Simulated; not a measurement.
Records of electronic-structure calculations.

## The energy per atom of Ca3SiO (Imma)

The structure is orthorhombic, space group Imma (No. 74). Conventional cell: a = 6.583 Å, b = 9.308 Å, c = 6.604 Å, α = 90.00°, β = 90.00°, γ = 90.00°. Ca has 2 O at 2.34 Å and 4 Si at 3.08 to 3.52 Å and 8 Ca at 3.30 to 3.31 Å nearest. Nearest to Ca lie 2 O at 2.34 Å and 4 Si at 3.18 to 3.41 Å and 8 Ca at 3.29 to 3.32 Å. Si has 12 Ca at 3.08 to 3.52 Å nearest. O has 6 Ca at 2.34 Å nearest. Farther neighbours and most contacts between anions are not listed.

```
method                                                           : plane-wave PAW DFT, PBEsol; relaxation of a reference phase for chemical potentials; PAW set soft_1
program                                                          : unnamed code
settings                                                         : cutoff 420 eV, 8×8×8 k-mesh, smearing width 0.05 eV, PAW set soft 1
cost                                                             : 1 run, 47 s in all on 4 threads of Arm Neoverse V2, shared host (the runs of this entry)
formation energy from Ca (fcc), Si (diamond) and O (O2 molecule) : -1.544 eV/atom
volume per atom, start and end                                   : 20.87 and 20.23 Å³
cell vectors at the end, lengths                                 : 6.588, 6.588, 6.588 Å
```

The cell shrank by 3.0 % in volume. The energy per atom is on the program's own zero and has a meaning only in differences between runs alike.

[Logs are printed without paths, hosts, clocks, repeated set-up lines and the standing remarks that a program may print on its own settings, such as how far it seeks lower states.]

[Hosts, paths, dates, database ids (printed as entryN), source tags and the programs' standing remarks are cut or masked in the printed files.]
